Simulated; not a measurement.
# The interstitial B_i (void) in SiC (F-43m) at charge +1, part 2 of 2

Aim: the structure, spin and electronic states of B_i (void) in SiC (F-43m) with charge +1. The model is a cell of 54 host atoms with 1 B put in.

Plane-wave PAW DFT, r2SCAN; relaxation and single points of a defect supercell at fixed charge in a uniform background.

So far: Starting point; Relaxing the atoms, r2SCAN.

### Step 2. Relaxing the atoms, r2SCAN (continued)

Level of this step: plane-wave PAW DFT, r2SCAN; relaxation of all atoms of a defect supercell at fixed charge in a uniform background; PAW set soft_1.

Step by step:

```
step  energy less that of the first step (eV)  largest force component (eV/Å)
   1                                   0.0000                          3.3576
   2                                  -2.2045                          1.9503
   3                                  -2.9681                          1.1839
   4                                  -3.3779                          1.6635
   5                                  -3.8690                          1.1845
   6                                  -4.3071                          0.7221
   7                                  -4.6071                          0.5769
   8                                  -4.7850                          0.4707
   9                                  -4.7972                          0.2805
  10                                  -4.9462                          1.0811
  11                                  -5.0555                          1.1088
  12                                  -5.2445                          0.5645
  13                                  -5.3236                          0.2179
  14                                  -5.3309                          0.0620
  15                                  -5.3312                          0.0207
  16                                  -5.3313                          0.0030
```

The atoms that moved most (Å, from the sites as typed, ahead of the random displacement, the mean shift of all atoms taken out):

```
atom      dx      dy      dz  length
 B55  -0.696   0.689   0.689   1.197
Si19   0.015  -0.010  -0.190   0.190
Si29   0.015  -0.190  -0.010   0.190
Si25   0.182  -0.012  -0.012   0.183
 C30  -0.058   0.060  -0.083   0.118
 C20  -0.059  -0.083   0.060   0.118
 C24   0.079   0.056   0.056   0.112
 C12   0.028  -0.048  -0.027   0.062
```

The largest force component ends at 0.0030 eV/Å, within the tolerance of 0.02 eV/Å. The energy fell by 5.33 eV, counted from the randomly displaced start.

Neighbours of B55 at the end:

```
atom  distance (Å)
 C24         1.665
 C30         1.667
 C20         1.667
Si29         2.042
Si19         2.042
Si25         2.042
 C42         2.616
Si41         2.673
Si47         2.676
Si37         2.676
```

Among the atoms that came to bonding distance: C20–B55 1.67 Å (from 2.18); C24–B55 1.67 Å (from 2.18); C30–B55 1.67 Å (from 2.18).

### Step 3. Single point

This run also reports how far each state near the gap is spread, and the spin density at the nuclei.

File qp1_M2.point/input.yaml:

```yaml
crystal:
  checkpoint: "../qp1_M2.relax.run"
  host: checkpoint
total_charge: 1
basis:
  ecutwfc: 500
  xc_grid: 2
hamiltonian:
  xc: r2scan
  pseudopotentials: { kind: paw, paw: { folder: soft_1 } }
kpoints:
  mp_grid: { grid: [2, 2, 2], shift: [0.5, 0.5, 0.5] }
magnetization:
  spin_polarized: true
  initial_magnetization: 2
  spin_locking: { lock_magnetization: hard }
scf:
  occupations: { method: fixed }
  max_iter: 60
output:
  forces: true
  eigenvalues: true
  charged_corrections:
    epsilon: 7.06
    static_epsilon: 10.43
    defect_position: [0.25, 0.25, 0.916667]
  eigenstates: { localisation: true }
  populations: true
  efg: {}
  band_densities: [{ bands: [v1, v1] }, { bands: [c1, c1] }]
  write_density: true
  write_potential: true
  volumetric_format: npy
  elf: true
checkpoint:
  read: "../qp1_M2.relax.run"
  write: "../qp1_M2.point.run"
  compress: false
  write_wavefunctions: false
  write_every: 100000
```

The run is started by

```sh
$ dft run input.yaml --threads 4 --pin off --max-ram 7536MiB --backend cpu --events-out ev --progress --plain --runs-dir out
```

Numbers of over 12 decimals in the logs are rounded to 6 here.

What it wrote:

```text
[...]
Warning: at least one further symmetry operation maps every atom of the structure, as the run holds it, onto an atom to within 2.46e-5 (fractional), and is not used: no operation is sought that the atoms, as the run holds them, miss by more than 2.00e-5, [...]
[...]
crystal.checkpoint: the structure is that of <dir>, a `relax` run, at its step 16: its result, under r2scan at a charge of 1 e; 55 atoms read, 0 with a starting moment; crystal.structure_sha256 for this input is
[...]
Crystal: 55 atoms, lattice volume = 558.142 Å³
Basis set: ecut = 500 eV, 14163 PW (Γ), exchange–correlation on 144×144×144 points (8 copies of the dense FFT grid, shifted against one another)
Bands: 165, of which v1, the nominal top of the filled ones, is band 109 counted from 1 (108 counted from 0)
Symmetry: 1 space group operations
[...]
k-points: 4 of 8 (time reversal used)
[...]
Stability of the state it starts from, as read at its close in the collinear treatment: not read, because the mixer in use, unlike msr1, does not test its closes by its own steps (another_mixer); its run was given moments
Starting moments: Σ|m| = 2 μB on 55 of 55 sites; this step starts from the density that it was given
[...]
SCF iter   1: F=—  HF=-24226.871447 eV  |F-HF|=—  |Δ(HF+E_count)|=         —  Δρ=3.84e-7 (↑3.79e-7 ↓3.84e-7)  dr2=2.49e-9  dr2_τ=1.07e-11  dr2_m=4.95e-12  M=2.000 μB ∫|m|=2.096 μB  β_m=1.20  ethr=3.70e-12  ⟨swp⟩=3.5  Hψ=3088  notcnv=0
[...]
SCF iter   2: F=-24226.871447 eV  HF=-24226.871447 eV  |F-HF|=5.86e-10  |Δ(HF+E_count)|=  4.62e-10  Δρ=2.89e-7 (↑2.87e-7 ↓2.89e-7)  dr2=1.39e-9  dr2_τ=6.07e-12  dr2_m=1.75e-12  M=2.000 μB ∫|m|=2.096 μB  ethr=1.14e-12  ⟨swp⟩=6.5  Hψ=5487  notcnv=0
SCF 1 converged in 2 iterations: F = -24226.871447 eV  dr2 = 1.39e-9
[...]
this state was not tested for a lower state beside it, because the mixer in use, unlike msr1, does not test its closes by its own steps (another_mixer; see scf.mixing.algorithm and scf.lower_state_search)
SCF converged after 2 iterations
Magnetization: 2.0000 μB (110.0000 up, 108.0000 down)
Absolute magnetization: 2.0995 μB (∫|ρ↑−ρ↓|, with the PAW one-centre terms)
[...]
Per-site moments (μB) at R_I (Å): [(0.00504906, 0.774054), (0.00767663, 0.753684), (0.00477646, 0.774194), [... 52 left out ...]
Free energy (F): -24226.871447 eV
[...]
Internal energy: -24226.871447 eV  (E = F + TS)
E sigma→0 (E₀):  -24226.871447 eV
Fermi energy:    11.753328 (↑ 11.996348, ↓ 9.372807) eV
[...]
--- Forces (eV/Å), atoms counted from 1 ---
  atom   1  Si     0.00136310     0.00005552     0.00054159
  atom   2  C      0.00010220    -0.00021633    -0.00069445
  [... 4 atoms left out ...]
  atom   7  Si    -0.00094155     0.00045957    -0.00104914
  atom   8  C      0.00098577    -0.00081417     0.00042722
  [... 10 atoms left out ...]
  atom  19  Si    -0.00063523    -0.00179566     0.00313964
  atom  20  C      0.00181894    -0.00039163     0.00018434
  [... 3 atoms left out ...]
  atom  24  C      0.00103592     0.00106284    -0.00114264
  atom  25  Si    -0.00298946     0.00020787    -0.00143916
  [... 3 atoms left out ...]
  atom  29  Si     0.00086990     0.00146279    -0.00062936
  atom  30  C      0.00099713    -0.00119185     0.00134337
  [... 24 atoms left out ...]
  atom  55  B     -0.00083190     0.00305905     0.00173420
  max |Σ_I F_I| component: 5.03e-3 eV/Å
--- PAW observables at the nuclei: V_zz in 10²¹ V/m², potentials from the cell's mean, atoms counted from 1 ---
  [... 2 lines on atoms farther from the defect left out ...]
  atom   2  C  V_zz =    -0.286978   η = 0.8301   by run symmetry: allowed
            electrostatic potential = -418.748647 V   contact ρ = 865.540484 e/Å³   contact ρ_s (e/Å³): all electrons +0.139710, valence +0.137626
  [... 8 lines on atoms farther from the defect left out ...]
  atom   7  Si V_zz =    -0.155896   η = 0.2148   by run symmetry: allowed
[...]
atom   8  C  V_zz =    +0.294191   η = 0.8597   by run symmetry: allowed
[...]
atom  19  Si V_zz =    -5.355172   η = 0.6392   by run symmetry: allowed
[...]
atom  20  C  V_zz =    +1.282539   η = 0.3385   by run symmetry: allowed
[...]
atom  24  C  V_zz =    +1.262081   η = 0.3589   by run symmetry: allowed
[...]
atom  25  Si V_zz =    -5.188702   η = 0.6571   by run symmetry: allowed
[...]
atom  29  Si V_zz =    -5.353579   η = 0.6394   by run symmetry: allowed
[...]
atom  30  C  V_zz =    +1.282745   η = 0.3381   by run symmetry: allowed
[...]
atom  55  B  V_zz =    -1.069051   η = 0.0310   by run symmetry: allowed
[...]
--- Charged-cell corrections in eV (Makov–Payne, q = +1.000 e, ε = 7.060 of the electrons, 10.430 with the ions) ---
[...]
E_corr1          = +0.357746  (monopole, q²α_M/2εL)
  F Makov-Payne    = n/a  (the rows are of the electrons' constant alone; dft place-levels tells what screens the charge)
[...]
--- Band table (eV; the first three rows and the last of 8) ---
[...]
[... further k-points left out ...]
--- Löwdin populations: 55 sites ---
  site symbol       q [e]    m [muB]
     0     Si      2.9337     0.0241
     1      C      4.9702     0.0144
  [... 4 atoms left out ...]
     6     Si      2.9218     0.0266
     7      C      4.9703     0.0150
  [... 10 atoms left out ...]
    18     Si      2.8378     0.0482
    19      C      4.8088     0.0350
  [... 3 atoms left out ...]
    23      C      4.8088     0.0371
    24     Si      2.8315     0.0344
  [... 3 atoms left out ...]
    28     Si      2.8378     0.0482
    29      C      4.8088     0.0350
  [... 24 atoms left out ...]
    54      B      3.1030     0.5995
  spilling = 0.010879 (of n_electrons = 218.000000)
--- Band densities, each state counted as filled ---
  window                                       electrons  max residual (eV)  cut levels
  bands: [v1, v1]                    1.000000 + 1.000000             7.7e-6           0
  bands: [c1, c1]                    1.000000 + 1.000000             7.1e-6           0
```

It took 62 s on 4 threads of Arm Neoverse V1, shared host; peak memory 2.7 GiB; 3.9 min of CPU time.

From eigenstates.tsv, first k-point; energies on the run's zero. The participation number counts the atoms that a state is spread over, of 55; bands count from 0.

```
spin  band  energy (eV)  occupation  participation  largest share on  share
down   102        8.645        1.00           36.1               C10   0.05
down   103        8.738        1.00           36.0               C52   0.06
down   104        8.813        1.00           41.6               C16   0.04
down   105        8.831        1.00           39.8               C52   0.04
down   106        9.325        1.00           36.3               C52   0.06
down   107        9.373        1.00           36.7               C52   0.05
down   108       11.736        0.00           14.7               B55   0.22
down   109       12.268        0.00           40.9              Si21   0.05
down   110       12.277        0.00           48.7              Si25   0.04
down   111       12.618        0.00           41.2               B55   0.07
down   112       12.961        0.00           44.9               B55   0.05
  up   104        8.777        1.00           40.3               C16   0.05
  up   105        8.816        1.00           40.0               C52   0.04
  up   106        9.262        1.00           33.4               C52   0.07
  up   107        9.356        1.00           36.6               C52   0.05
  up   108       10.534        1.00            9.3               B55   0.29
  up   109       11.996        1.00           29.5              Si21   0.08
  up   110       12.146        0.00           48.3              Si25   0.04
  up   111       12.370        0.00           45.2               B55   0.05
  up   112       12.725        0.00           46.7               B55   0.05
  up   113       12.954        0.00           49.2              Si25   0.04
  up   114       13.069        0.00           47.6              Si23   0.05
```

Under r2SCAN at the first k-point of a 2×2×2 shifted mesh, the highest filled state is spin up, spread over 30 of 55 atoms, and the lowest empty one, 0.26 eV below it, is spin down, spread over 15 of 55 atoms.

Löwdin populations of the atoms near the centre, and their excess over far atoms of the same element, which can also hold differences between inequivalent host sites (the log counts sites from 0):

```
atom  distance from the centre (Å)  electrons  excess
 B55                          1.19      3.103       -
 Si7                          1.90      2.922  -0.012
Si25                          1.98      2.832  -0.103
Si19                          1.98      2.838  -0.096
Si29                          1.99      2.838  -0.096
 C20                          2.09      4.809  -0.155
 C30                          2.10      4.809  -0.155
 C24                          2.10      4.809  -0.155
```

The largest moments in the atoms' spheres: B55 0.21, C24 0.02, C20 0.02, C30 0.02, Si47 0.01, Si37 0.01 μB.

Contact couplings A = (2/3) μ0 ge μB gN μN ρs / (2S h), for each element's most abundant magnetic isotope:

```
atom  isotope  distance from the centre (Å)  contact spin density (e/Å³)  A (MHz)
 B55      11B                          1.19                        0.758     80.5
Si47     29Si                          3.65                        0.572    -37.6
Si37     29Si                          3.65                        0.571    -37.6
Si41     29Si                          3.65                        0.462    -30.4
 C30      13C                          2.10                        0.347     28.9
 C20      13C                          2.09                        0.347     28.9
Si35     29Si                          3.62                        0.411    -27.1
Si21     29Si                          3.61                        0.411    -27.1
 C24      13C                          2.10                        0.270     22.5
 C26      13C                          3.80                        0.226     18.8
```

Spin density in the ac plane at fractional y = 0.250, through the centre, with atoms of B within 0.45 Å of it.

Ten even steps from '0' (0.00 e/Å³) to '9' (0.27 e/Å³), each cell a mean:
```
00000123200000000000000000
00000135630000000000000000
00000136981110000000000000
00000014772231000000000000
00000001230232000000000000
00000000000021000000000000
00000000000000000000000000
00000000000000000000000000
00000000000000000000000000
00000000000000000000000000
00000000000000000000000000
00000000000000000000000000
00000000000000000000000000
00000000000000000000000000
00000000000000000000000000
00000000000000000000000000
00000000000000000000000000
00000000000000000000000000
00000000000000000000000000
00000000000000000000000000
00000000000000000000000000
00000000000000000000000000
00000000000000000000000000
00000011000000000000000000
```
Columns run along a (9.2 Å), rows up along c (9.2 Å). Atoms in or near the plane, at fractional coordinates: B at (0.41, 0.86).

Electrostatic potential energy in the ac plane at fractional y = 0.250, through the centre, with atoms of B within 0.45 Å of it. With pseudopotentials it is smooth inside the atoms' cores, unlike the true potential.

Ten even steps from '_' (-19 eV) to '@' (13 eV), each cell a mean:
```
++--==##%%@@@@%%##**++##%%@@@@@@%%**----**%%@@@@@@##
%%####%%@@@@@@%%**++**##%%@@@@@@@@%%%%####%%@@@@@@@@
@@@@@@@@@@@@@@%%++__..++%%@@@@@@@@@@@@@@@@@@@@@@@@@@
@@@@@@@@@@@@@@%%**..__..**%%@@@@@@@@@@@@@@@@@@@@@@@@
%%@@@@@@@@@@%%%%##++....++%%@@%%####%%@@@@@@@@@@%%##
==**%%@@@@@@%%**++******##%%%%##++--==##@@@@@@%%##==
__..**%%@@@@%%++::::++##%%@@@@%%==____--##@@@@@@**::
____--##@@@@%%**--..--##%%@@@@%%**..____++%%@@@@%%==
==--==##%%@@@@%%**====**%%@@@@@@%%**--::++%%@@@@@@##
%%####%%@@@@@@@@%%######%%@@@@@@@@%%##**##%%@@@@@@@@
@@@@@@@@@@@@@@@@@@@@@@@@@@@@@@@@@@@@@@@@@@@@@@@@@@@@
@@@@@@@@@@@@@@@@@@@@@@@@@@@@@@@@@@@@@@@@@@@@@@@@@@@@
##%%@@@@@@@@%%####%%@@@@@@@@@@%%####%%@@@@@@@@@@%%##
--**%%@@@@@@%%**--==##@@@@@@@@##++--++##@@@@@@%%**==
__..**%%@@@@%%++..__--##@@@@@@%%==____==%%@@@@@@**::
____--##@@@@@@##--____++%%@@@@%%**..__..**%%@@@@%%==
++--==##%%@@@@%%**==--++##@@@@@@%%**----**%%@@@@@@##
%%####%%@@@@@@@@%%%%####%%@@@@@@@@%%######%%@@@@@@@@
@@@@@@@@@@@@@@@@@@@@@@@@@@@@@@@@@@@@@@@@@@@@@@@@@@@@
@@@@@@@@@@@@@@%%%%@@@@@@@@@@@@@@@@@@@@@@@@@@@@@@@@@@
%%@@@@@@@@@@%%######@@@@@@@@@@%%####%%@@@@@@@@@@%%##
--**%%@@@@@@%%++--==##@@@@@@@@##++--++##@@@@@@%%##==
__..++%%@@@@%%**::..==##@@@@@@%%==____==%%@@@@@@##::
____--##@@@@@@##++::--**%%@@@@%%**..__..**%%@@@@%%==
```
Columns run along a (9.2 Å; values clipped at the 3rd and 97th percentile), rows up along c (9.2 Å). Atoms in or near the plane, at fractional coordinates: B at (0.41, 0.86).

Valence density in the ac plane at fractional y = 0.250, through the centre, with atoms of B within 0.45 Å of it. It is the smooth field of the valence electrons, not physical close to the nuclei.

Ten even steps from '0' (0.06 e/Å³) to '9' (0.75 e/Å³), each cell a mean:
```
34421013576410001344310002
12221013677520000123210000
01111013699731000011110000
01111013699963100011110000
21111113579974222221111122
43211123577654333443111234
65321123576432224564211135
66421012466421013565310024
35421001244310001345310002
12321000123210000123210000
01111000011110000011110000
11111000111110000011111000
21111112221111112221111122
43211123443111124442111234
65321123565311124664211135
66421012466420013565310024
35421001245420001344310002
12321000123210000123210000
01111000011110000011110000
01111111111111000011110000
21111112221111112221111122
43211123443111124442111234
65321113565210124664211135
66421013576310013565310024
```
Columns run along a (9.2 Å), rows up along c (9.2 Å). Atoms in or near the plane, at fractional coordinates: B at (0.41, 0.86).

From the caveats of place-levels on the r2SCAN run of this state at a 2×2×2 shifted mesh, each cut to its opening words:

- charge +1 (2 μB): it parts from the run at its places by a charge that spreads by about 1.9 Å along one vector (1.3 Å or more is wide), by the spins about the atoms, where the [...]
- charge +1 (2 μB): its alignment with the host at atomic sites is doubtful: the mean over the far sites moves by -0.0520 eV from their farther parts to their nearer, more than [...]
- charge +1 (2 μB): the far atoms show a dipole or second moment of the defect's charge, for which the correction takes or leaves out 0.349 eV: further moments aren't read, and [...]
- charge +1 (2 μB): its displacements don't fall off away from the defect: farther atoms stand 0.014 Å off the host's places
- charge +1 (2 μB): its moments are held at its close (magnetization.spin_locking), by a field of 0.182 eV a Bohr magneton, and its energy and levels are of the state that this [...]
- charge +1 (2 μB): flagged: stability check not made

### Step 4. Outcome

| Property | Result |
| --- | --- |
| charge | +1 |
| total moment | 2.00 μB, locked in the input |
| energy over the lowest state of this charge, uncorrected | 0.53 eV |
| energy gained in the first finished relaxation of this state as set up | 5.33 eV, from the start as set up |
| largest displacement from the places given at the start | 1.20 Å |
| neighbours of B55 | C 1.67, C 1.67, C 1.67, Si 2.04, Si 2.04, Si 2.04 Å |
| highest filled state at the first k-point | spin up, spread over 30 of 55 atoms |
| lowest empty state at the first k-point | 0.26 eV below it, spin down, spread over 15 of 55 atoms |

What this shows: At charge +1 the cell relaxes by 5.33 eV from its start (a figure that depends in part on that start) in its first finished relaxation; after the last one (r2SCAN) atoms stand up to 1.20 Å from the places given at the start; at the first k-point the highest filled state is spread over 30 of 55 atoms and the lowest empty one lies 0.26 eV below it. place-levels (r2SCAN) holds charge +1 at 0 μB (lowest) and 2 μB (0.57 eV over the lowest), and puts (+2/+1) at -0.48 eV and (+1/0) at 1.71 eV (with band filling) above the valence top, with a gap of 1.71 eV. Another run of this charge, with another spin or start, lies 0.53 eV lower under r2SCAN at a 2×2×2 shifted mesh, so this is not the ground state. The energy fell by 5.331 eV from the randomly displaced start; against the sites as typed, B55 ends farthest off, by 1.20 Å, once the mean shift is taken out. B55 ends 1.19 Å from where it was put, so the defect's name tells the start alone. Under r2SCAN the spin or a carrier reads as spread out; as far as it is, those hyperfine couplings shrink as the cell grows and aren't those of a centre alone. What this leaves open: r2SCAN makes the gap too small and tends to spread out bound carriers.

[Logs are printed without paths, hosts, clocks, repeated set-up lines and the standing remarks that a program may print on its own settings, such as how far it seeks lower states.]

[Hosts, paths, dates, database ids (printed as entryN), source tags and the programs' standing remarks are cut or masked in the printed files.]

[A defect's name tells the site on which it was built; relaxed atoms can leave that site.]

[For some hosts the program warned that the k-mesh of the response run may be too coarse for force constants and the static dielectric constant; such warnings are not shown here.]
